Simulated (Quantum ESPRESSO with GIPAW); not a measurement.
**Ge3N4: NMR parameters from first principles**

Wanted: NMR shieldings for each site of Ge3N4.

Program: Quantum ESPRESSO with GIPAW 8.0dev (patched build). Level of theory: DFT, PBEsol, plane-wave PAW (pslibrary 1.0.0 recipes), scalar-relativistic, GIPAW; a patched development version of the program. Results are calculated unless marked as measured.

**1. The structure**

Symmetry: Fd-3m, No. 227, cubic system. The conventional cell has a = 8.309 Å, b = 8.309 Å, c = 8.309 Å, α = 90.00°, β = 90.00°, γ = 90.00°. Nearest to Ge lie 4 N at 1.92 Å. Nearest to Ge lie 6 N at 2.01 Å. N has 4 Ge at 1.92 to 2.01 Å nearest. Farther neighbours and most contacts between anions are not listed.

The cell is an entry of the Crystallography Open Database; it need not be the form that is stable at ambient conditions.

A relaxation of the atoms beforehand (Quantum ESPRESSO with GIPAW) moved none by more than 0.003 Å.

**2. Self-consistent run**

GIPAW is a response on top of the ground state, so the wavefunctions come first. Their errors pass straight into the induced current, hence the tight threshold. No empty states are asked for: the response is solved without them. The mesh has a spacing of 0.22 Å⁻¹ at most. The PAW files were made with ld1.x from the pslibrary 1.0.0 recipes, with GIPAW reconstruction switched on.

scf.in

```
&control
  calculation = 'scf'
  prefix = 'x'
  outdir = './tmp/'
  pseudo_dir = './'
/
&system
  ibrav = 0
  nat = 14
  ntyp = 2
  ecutwfc = 55
  ecutrho = 340
  nbnd = 62
/
&electrons
  conv_thr = 1.0d-10
  mixing_beta = 0.7
  electron_maxstep = 100
/
ATOMIC_SPECIES
  Ge 72.630 Ge.pbesol-dn-kjpaw_psl.1.0.0-gipaw.UPF
  N 14.007 N.pbesol-n-kjpaw_psl.1.0.0-gipaw.UPF
CELL_PARAMETERS angstrom
  0.00000000 4.15455000 4.15455000
  4.15455000 0.00000000 4.15455000
  4.15455000 4.15455000 0.00000000
ATOMIC_POSITIONS crystal
  Ge 0.25000000 0.25000000 0.25000000
  Ge -0.00000000 0.00000000 -0.00000000
  Ge 0.62500000 0.12500000 0.62500000
  Ge 0.62500000 0.62500000 0.12500000
  Ge 0.12500000 0.62500000 0.62500000
  Ge 0.62500000 0.62500000 0.62500000
  N 0.86667228 0.86667228 0.39998317
  N 0.38332772 0.85001683 0.38332772
  N 0.86667228 0.86667228 0.86667228
  N 0.85001683 0.38332772 0.38332772
  N 0.86667228 0.39998317 0.86667228
  N 0.38332772 0.38332772 0.85001683
  N 0.39998317 0.86667228 0.86667228
  N 0.38332772 0.38332772 0.38332772
K_POINTS automatic
  6 6 6 0 0 0
```

The run is started by

```bash
mpirun -np 8 pw.x -nk 8 -in scf.in > scf.out
```

Output:

```text
[...]
as large as its charge; the limit is 4.5
     Functions over the limit replaced by smooth ones with the moment of the charge, as mend_augmentation asks: 2
     This moves results (see INPUT_PW). Waves and levels in the save fit builds from 8.0dev_s219 on
     using ibrav=0 with symmetry is DISCOURAGED, use correct ibrav instead

     bravais-lattice index     =            0
     lattice parameter (alat)  =      11.1029  a.u.
     unit-cell volume          =     967.8289 (a.u.)^3
     number of atoms/cell      =           14
     number of atomic types    =            2
     number of electrons       =       124.00
     number of Kohn-Sham states=           62
     kinetic-energy cutoff     =      55.0000  Ry
     charge density cutoff     =     340.0000  Ry
     scf convergence threshold =      1.0E-10
     mixing beta               =       0.7000
     number of iterations used =            8  plain     mixing
     Exchange-correlation= SLA-PW-PSX-PSC
                           (   1   4  10   8   0   0   0)
[...]
Ge               14.00    72.63000     Ge( 1.00)
     N                 5.00    14.00700     N ( 1.00)

     48 Sym. Ops., with inversion, found (24 have fractional translation)
[...]
number of k points=    16
[...]
Dense  grid:   102659 G-vectors     FFT dimensions: (  72,  72,  72)

     Smooth grid:    53377 G-vectors     FFT dimensions: (  60,  60,  60)

     Check: negative core charge=   -0.000005

     Initial potential from superposition of free atoms

     starting charge     123.9957, renormalised to     124.0000
     Starting wfcs are   86 randomized atomic wfcs

     Self-consistent Calculation

     iteration #  1     ecut=    55.00 Ry     beta= 0.70
     Davidson diagonalization with overlap
     ethr =  1.00E-02,  avg # of iterations =  2.0

     total energy              =   -2096.12906975 Ry
     estimated scf accuracy    <       3.13612215 Ry

     iteration #  2     ecut=    55.00 Ry     beta= 0.70
     Davidson diagonalization with overlap
     ethr =  2.53E-03,  avg # of iterations =  3.1

     total energy              =   -2097.11943739 Ry
     estimated scf accuracy    <       2.59074454 Ry

     iteration #  3     ecut=    55.00 Ry     beta= 0.70
     Davidson diagonalization with overlap
     ethr =  2.09E-03,  avg # of iterations =  2.1

     total energy              =   -2097.54241881 Ry
     estimated scf accuracy    <       0.03123332 Ry

[...]
total energy              =   -2097.56534070 Ry
[...]
iteration # 12     ecut=    55.00 Ry     beta= 0.70
     Davidson diagonalization with overlap
     ethr =  2.92E-12,  avg # of iterations =  3.2

     total energy              =   -2097.56534070 Ry
     estimated scf accuracy    <          1.7E-10 Ry

     iteration # 13     ecut=    55.00 Ry     beta= 0.70
     Davidson diagonalization with overlap
     ethr =  1.38E-13,  avg # of iterations =  2.0

     End of self-consistent calculation
     [one-electron energies left out]

!    total energy              =   -2097.56534070 Ry
     total all-electron energy =    -26042.693648 Ry
     estimated scf accuracy    <          1.8E-11 Ry

     The total energy is the sum of the following terms:
     one-electron contribution =    -691.82102409 Ry
     hartree contribution      =     453.73641059 Ry
     xc contribution           =    -279.41921229 Ry
     ewald contribution        =    -834.87199324 Ry
     one-center paw contrib.   =    -745.18952167 Ry

     convergence has been achieved in  13 iterations
[...]
JOB DONE.
```

Run time: 44 s. Hardware: 8 MPI ranks of Arm Neoverse V2, shared host; peak memory 1.6 GiB.

It converged in 13 cycles to an estimated accuracy of 2e-11 Ry, on 16 irreducible k-points.

**3. GIPAW: job nmr**

A uniform field breaks periodicity, so gipaw.x applies it as a wave of small q and takes the limit. It solves for the first-order states, builds the induced current and gets the field at each nucleus by Biot–Savart; the PAW spheres add what the smooth waves miss near the nuclei. pawproj makes the reconstruction use the PAW data sets' own projectors.

nmr.in

```
&inputgipaw
  job = 'nmr'
  prefix = 'x'
  tmp_dir = './tmp/'
  restart_mode = 'from_scratch'
  verbosity = 'low'
  q_gipaw = 0.01
  spline_ps = .true.
  conv_threshold = 1.0d-11
  use_nmr_macroscopic_shape = .false.
  pawproj(1) = .true.
  pawproj(2) = .true.
/
```

The run is started by

```bash
mpirun -np 8 gipaw.x -in nmr.in > nmr.out
```

Output:

```text
[banner, memory and clock lines left out]
[a note of our patched build left out]

     Parallelizing q-star over 1 images

     IMPORTANT: XC functional enforced from input :
     Exchange-correlation= PBESOL
                           (   1   4  10   8   0   0   0)
     Any further DFT definition will be discarded
     Please, verify this is what you really want

     In N.pbesol-n-kjpaw_psl.1.0.0-gipaw.UPF the largest augmentation function (projectors 1 and 4, L = 1) is 9.4 times
     as large as its charge; the limit is 4.5
     Functions over the limit replaced by smooth ones with the moment of the charge, as in the saved run: 2

     Check: negative core charge=   -0.000005
[...]
alpha_pv=     48.6455 eV

     spline_ps is .false., expect some extrapolation errors

     q-space interpolation up to    66.00 Rydberg

     GIPAW job: nmr
     NMR macroscopic correction: no
[...]
Computing the magnetic susceptibility     isolve=0    ethr=  0.1000E-10
     Starting from scratch
     k-point #    1 of    16      pool #  1    cpu time:       0.9
[...]
End of magnetic susceptibility calculation

     f-sum rule (1st term):
           -76.7680          0.0000          0.0000
             0.0000        -76.7680          0.0000
             0.0000          0.0000        -76.7680

     f-sum rule (2nd term):
            -0.8850          0.0000          0.0000
             0.0000         -0.8850          0.0000
             0.0000          0.0000         -0.8850

     f-sum rule (should be   -77.6338):
           -77.6531          0.0000          0.0000
             0.0000        -77.6531          0.0000
             0.0000          0.0000        -77.6531

[... susceptibilities left out ...]
     Contributions to the NMR chemical shifts: -------------------------------

     Macroscopic shape contribution in ppm:                    0.00
             0.0000          0.0000          0.0000
             0.0000          0.0000          0.0000
             0.0000          0.0000          0.0000

     Core contribution in ppm:

     Atom  1  Ge  pos: (  0.353553  0.353553  0.353553)  core sigma:        2450.56
     Atom  2  Ge  pos: (  0.000000  0.000000  0.000000)  core sigma:        2450.56
     Atom  3  Ge  pos: (  0.530330  0.883883  0.530330)  core sigma:        2450.56
     Atom  4  Ge  pos: (  0.530330  0.530330  0.883883)  core sigma:        2450.56
     Atom  5  Ge  pos: (  0.883883  0.530330  0.530330)  core sigma:        2450.56
     Atom  6  Ge  pos: (  0.883883  0.883883  0.883883)  core sigma:        2450.56
     Atom  7  N   pos: (  0.895661  0.895661  1.225660)  core sigma:         235.22
     Atom  8  N   pos: (  0.872106  0.542107  0.872106)  core sigma:         235.22
     Atom  9  N   pos: (  1.225660  1.225660  1.225660)  core sigma:         235.22
     Atom 10  N   pos: (  0.542107  0.872106  0.872106)  core sigma:         235.22
     Atom 11  N   pos: (  0.895661  1.225660  0.895661)  core sigma:         235.22
     Atom 12  N   pos: (  0.872106  0.872106  0.542107)  core sigma:         235.22
     Atom 13  N   pos: (  1.225660  0.895661  0.895661)  core sigma:         235.22
     Atom 14  N   pos: (  0.542107  0.542107  0.542107)  core sigma:         235.22

     Bare contribution in ppm:

     Atom  1  Ge  pos: (  0.353553  0.353553  0.353553)  bare sigma:          23.05
[...]
Atom  2  Ge  pos: (  0.000000  0.000000  0.000000)  bare sigma:          23.05
[...]
Atom  3  Ge  pos: (  0.530330  0.883883  0.530330)  bare sigma:          26.72
[...]
Atom  4  Ge  pos: (  0.530330  0.530330  0.883883)  bare sigma:          26.72
[...]
Atom  5  Ge  pos: (  0.883883  0.530330  0.530330)  bare sigma:          26.72
[...]
Atom  6  Ge  pos: (  0.883883  0.883883  0.883883)  bare sigma:          26.72
[...]
Atom  7  N   pos: (  0.895661  0.895661  1.225660)  bare sigma:         -45.41
[...]
Atom  8  N   pos: (  0.872106  0.542107  0.872106)  bare sigma:         -45.41
[...]
Atom  9  N   pos: (  1.225660  1.225660  1.225660)  bare sigma:         -45.41
[...]
Atom 10  N   pos: (  0.542107  0.872106  0.872106)  bare sigma:         -45.41
[...]
Atom 11  N   pos: (  0.895661  1.225660  0.895661)  bare sigma:         -45.41
[...]
Atom 12  N   pos: (  0.872106  0.872106  0.542107)  bare sigma:         -45.41
[...]
Atom 13  N   pos: (  1.225660  0.895661  0.895661)  bare sigma:         -45.41
[...]
Atom 14  N   pos: (  0.542107  0.542107  0.542107)  bare sigma:         -45.41
[...]
Diamagnetic contribution in ppm:

     Atom  1  Ge  pos: (  0.353553  0.353553  0.353553)  dia sigma:         282.34
[...]
Atom  2  Ge  pos: (  0.000000  0.000000  0.000000)  dia sigma:         282.34
[...]
Atom  3  Ge  pos: (  0.530330  0.883883  0.530330)  dia sigma:         282.90
[...]
Atom  4  Ge  pos: (  0.530330  0.530330  0.883883)  dia sigma:         282.90
[...]
Atom  7  N   pos: (  0.895661  0.895661  1.225660)  para sigma:        -139.74
[...]
Atom  8  N   pos: (  0.872106  0.542107  0.872106)  para sigma:        -139.74
[...]
Atom  9  N   pos: (  1.225660  1.225660  1.225660)  para sigma:        -139.74
[...]
Atom 10  N   pos: (  0.542107  0.872106  0.872106)  para sigma:        -139.74
[...]
Atom 11  N   pos: (  0.895661  1.225660  0.895661)  para sigma:        -139.74
[...]
Atom 12  N   pos: (  0.872106  0.872106  0.542107)  para sigma:        -139.74
[...]
Atom 13  N   pos: (  1.225660  0.895661  0.895661)  para sigma:        -139.74
[...]
Atom 14  N   pos: (  0.542107  0.542107  0.542107)  para sigma:        -139.74
[...]
Paramagnetic US occ-occ contribution in ppm:

     Atom  1  Ge  pos: (  0.353553  0.353553  0.353553)  para_oo sigma:          -8.69
[...]
Atom  2  Ge  pos: (  0.000000  0.000000  0.000000)  para_oo sigma:          -8.69
[...]
Atom  3  Ge  pos: (  0.530330  0.883883  0.530330)  para_oo sigma:          -5.57
[...]
Atom  4  Ge  pos: (  0.530330  0.530330  0.883883)  para_oo sigma:          -5.57
[...]
Atom  5  Ge  pos: (  0.883883  0.530330  0.530330)  para_oo sigma:          -5.57
[...]
Atom  6  Ge  pos: (  0.883883  0.883883  0.883883)  para_oo sigma:          -5.57
[...]
Atom  7  N   pos: (  0.895661  0.895661  1.225660)  para_oo sigma:          -0.66
[...]
Atom  8  N   pos: (  0.872106  0.542107  0.872106)  para_oo sigma:          -0.66
[...]
Atom  9  N   pos: (  1.225660  1.225660  1.225660)  para_oo sigma:          -0.66
[...]
Atom 10  N   pos: (  0.542107  0.872106  0.872106)  para_oo sigma:          -0.66
[...]
Atom 11  N   pos: (  0.895661  1.225660  0.895661)  para_oo sigma:          -0.66
[...]
Atom 12  N   pos: (  0.872106  0.872106  0.542107)  para_oo sigma:          -0.66
[...]
Atom 13  N   pos: (  1.225660  0.895661  0.895661)  para_oo sigma:          -0.66
[...]
Atom 14  N   pos: (  0.542107  0.542107  0.542107)  para_oo sigma:          -0.66
[...]
Paramagnetic US L_R Q_R contribution in ppm:

     Atom  1  Ge  pos: (  0.353553  0.353553  0.353553)  para_lq sigma:       -1211.03
[...]
Atom  2  Ge  pos: (  0.000000  0.000000  0.000000)  para_lq sigma:       -1211.03
[...]
Atom  3  Ge  pos: (  0.530330  0.883883  0.530330)  para_lq sigma:       -1178.85
[...]
Atom  4  Ge  pos: (  0.530330  0.530330  0.883883)  para_lq sigma:       -1178.85
[...]
Atom  5  Ge  pos: (  0.883883  0.530330  0.530330)  para_lq sigma:       -1178.85
[...]
Atom  6  Ge  pos: (  0.883883  0.883883  0.883883)  para_lq sigma:       -1178.85
[...]
Atom  7  N   pos: (  0.895661  0.895661  1.225660)  para_lq sigma:         -56.39
[...]
Atom  8  N   pos: (  0.872106  0.542107  0.872106)  para_lq sigma:         -56.39
[...]
Atom  9  N   pos: (  1.225660  1.225660  1.225660)  para_lq sigma:         -56.39
[...]
Atom 10  N   pos: (  0.542107  0.872106  0.872106)  para_lq sigma:         -56.39
[...]
Atom 11  N   pos: (  0.895661  1.225660  0.895661)  para_lq sigma:         -56.39
[...]
Atom 12  N   pos: (  0.872106  0.872106  0.542107)  para_lq sigma:         -56.39
[...]
Atom 13  N   pos: (  1.225660  0.895661  0.895661)  para_lq sigma:         -56.39
[...]
Atom 14  N   pos: (  0.542107  0.542107  0.542107)  para_lq sigma:         -56.39
[...]
Total NMR chemical shifts in ppm: ---------------------------------------
     (adopting the Simpson convention for anisotropy and asymmetry)-----------

     Atom  1  Ge  pos: (  0.353553  0.353553  0.353553)  Total sigma:        1310.04
          1310.0404          0.0000         -0.0000
            -0.0000       1310.0404          0.0000
             0.0000          0.0000       1310.0404

     Ge      1    anisotropy:     -0.00    eta:    0.0000
[...]
Atom  2  Ge  pos: (  0.000000  0.000000  0.000000)  Total sigma:        1310.04
[... its tensor is left out ...]
     Atom  3  Ge  pos: (  0.530330  0.883883  0.530330)  Total sigma:        1580.93
          1580.9317        -25.8253         25.8253
           -25.8253       1580.9317        -25.8253
            25.8253        -25.8253       1580.9317

     Ge      3    anisotropy:     77.48    eta:    0.0000
[...]
Atom  4  Ge  pos: (  0.530330  0.530330  0.883883)  Total sigma:        1580.93
[... its tensor is left out ...]
     Atom  5  Ge  pos: (  0.883883  0.530330  0.530330)  Total sigma:        1580.93
[... its tensor is left out ...]
     Atom  6  Ge  pos: (  0.883883  0.883883  0.883883)  Total sigma:        1580.93
[... its tensor is left out ...]
     Atom  7  N   pos: (  0.895661  0.895661  1.225660)  Total sigma:          -0.68
            -0.6823          2.2535         -2.2535
             2.2535         -0.6823         -2.2535
            -2.2535         -2.2535         -0.6823

     N       7    anisotropy:      6.76    eta:    0.0000
[...]
Atom  8  N   pos: (  0.872106  0.542107  0.872106)  Total sigma:          -0.68
[... its tensor is left out ...]
     Atom  9  N   pos: (  1.225660  1.225660  1.225660)  Total sigma:          -0.68
[... its tensor is left out ...]
     Atom 10  N   pos: (  0.542107  0.872106  0.872106)  Total sigma:          -0.68
[... its tensor is left out ...]
     Atom 11  N   pos: (  0.895661  1.225660  0.895661)  Total sigma:          -0.68
[... its tensor is left out ...]
     Atom 12  N   pos: (  0.872106  0.872106  0.542107)  Total sigma:          -0.68
[... its tensor is left out ...]
     Atom 13  N   pos: (  1.225660  0.895661  0.895661)  Total sigma:          -0.68
[... its tensor is left out ...]
     Atom 14  N   pos: (  0.542107  0.542107  0.542107)  Total sigma:          -0.68
[... its tensor is left out ...]
```

Wall time 15 min (8 MPI ranks); peak memory 1.2 GiB.

The f-sum rule is met to 0.019 of 77.6 (0.02 %). Converged shieldings require that this miss be small, but a small miss does not prove them. This build smooths some augmentation functions of the files as it reads them, which, it says, moves results; by how much was not measured here.

From the symmetric part of each tensor, with principal values σ11 ≤ σ22 ≤ σ33: σ_iso is their mean, the span is σ33 − σ11 and the skew 3(σ_iso − σ22)/span. (gipaw.x prints an anisotropy in another convention.)

```
 site  atom no.  atoms in cell  σ_iso (ppm)  span (ppm)  skew
Ge(1)         1              2         1310           0     -
Ge(2)         3              4         1581          77  1.00
    N         7              8         -0.7         6.8  1.00
```

The macroscopic shape term is switched off. For a spherical sample the valence susceptibility of this run would add about 9 ppm to every site, a rough estimate, since the susceptibility converges slowly and lacks part of the PAW terms. Differences within the crystal don't depend on it, but shieldings of different compounds can't be compared to better than a few ppm without it.

Ge(1) sits on cubic site symmetry, where the tensor must be isotropic. An axis of order three or more runs through Ge(2) and N, so two principal values coincide and the skew is ±1. In this run the largest span is that of Ge(2) (site symmetry -3m), with principal values 1555, 1555 and 1633 ppm.

73Ge also has a quadrupolar coupling here. It is not given: on PAW files the efg job of this gipaw.x leaves out the augmentation charge of neighbouring atoms and can miss by tens of per cent.

**4. From shieldings to shifts**

Covalently bonded atoms count as neighbours within 1.18 times the sum of their radii. Otherwise a cation's neighbours lie within 1.2 times its shortest bond (1.3 for large cations, each anion's radius taken off where they differ), and an anion's are the cations that count it.

```csv
site,atom no.,atoms in cell,surroundings,bonds (Å),σ_iso (ppm)
Ge(1),1,2,GeN4,1.919,1310
Ge(2),3,4,GeN6,2.010,1581
N,7,8,bound to Ge4,1.92 to 2.01,-0.7
```

By surroundings the Ge shieldings are 4-coordinate: 1310; 6-coordinate: 1581 ppm.

Simulated spectrum: 15N static powder, 14.1 T (60.9 MHz), lines broadened by 1 ppm; the axis counts ppm from the isotropic position of N, as −Δσ; rigid lattice, with dipolar and J couplings left out.

offset (ppm), intensity and a bar:
```
      6.5       0.00 
      6.0       0.00 
      5.6       0.01 
      5.1       0.01 
      4.7       0.01 
      4.2       0.02 
      3.7       0.03 #
      3.3       0.06 ##
      2.8       0.27 ########
      2.3       0.78 #######################
      1.9       1.00 ##############################
      1.9       1.00 ##############################
      1.4       0.80 ########################
      0.9       0.62 ###################
      0.5       0.52 ################
      0.0       0.47 ##############
     -0.5       0.42 #############
     -0.9       0.39 ############
     -1.4       0.36 ###########
     -1.8       0.34 ##########
     -2.3       0.32 ##########
     -2.8       0.31 #########
     -3.2       0.29 #########
     -3.7       0.27 ########
     -4.2       0.21 ######
     -4.6       0.11 ###
     -5.1       0.03 #
     -5.6       0.01 
     -6.0       0.01 
     -6.5       0.00 
     -7.0       0.00 
     -7.4       0.00 
     -7.9       0.00 
     -8.3       0.00 
     -8.8       0.00
```

Most prominent maxima (ppm: height): 1.9: 1.00.

**5. What came out**

```json
{
  "15N shielding without shape term": "-0.7 ppm",
  "73Ge shielding without shape term": "1310, 1581 ppm"
}
```

In words: 15N has one site (bound to Ge4), with isotropic shielding -0.7 ppm (shape term left out). A shift needs a reference, δ = σ_ref − σ, fixed on measured compounds; for 15N of this kind at this level too few were at hand, or they scattered too widely about a line, so none is given. No sound run at another cutoff or mesh is at hand, so convergence rests on the f-sum rule and on experience with these files. This build of gipaw.x prints that it is not audited and that its numbers are no references by themselves. It also reports spline_ps as false although the input sets it; why was not traced.

[Banner, clock, file and message-heading lines were taken out of the pw.x and gipaw.x logs.]

[Logs are printed without paths, hosts, clocks, repeated set-up lines and the standing remarks that a program may print on its own settings, such as how far it seeks lower states.]

[Hosts, paths, dates, database ids (printed as entryN), source tags and the programs' standing remarks are cut or masked in the printed files.]

[Where no reference line passes its bar on scatter, no shift is given, so a measured shift of this compound may stand uncompared.]
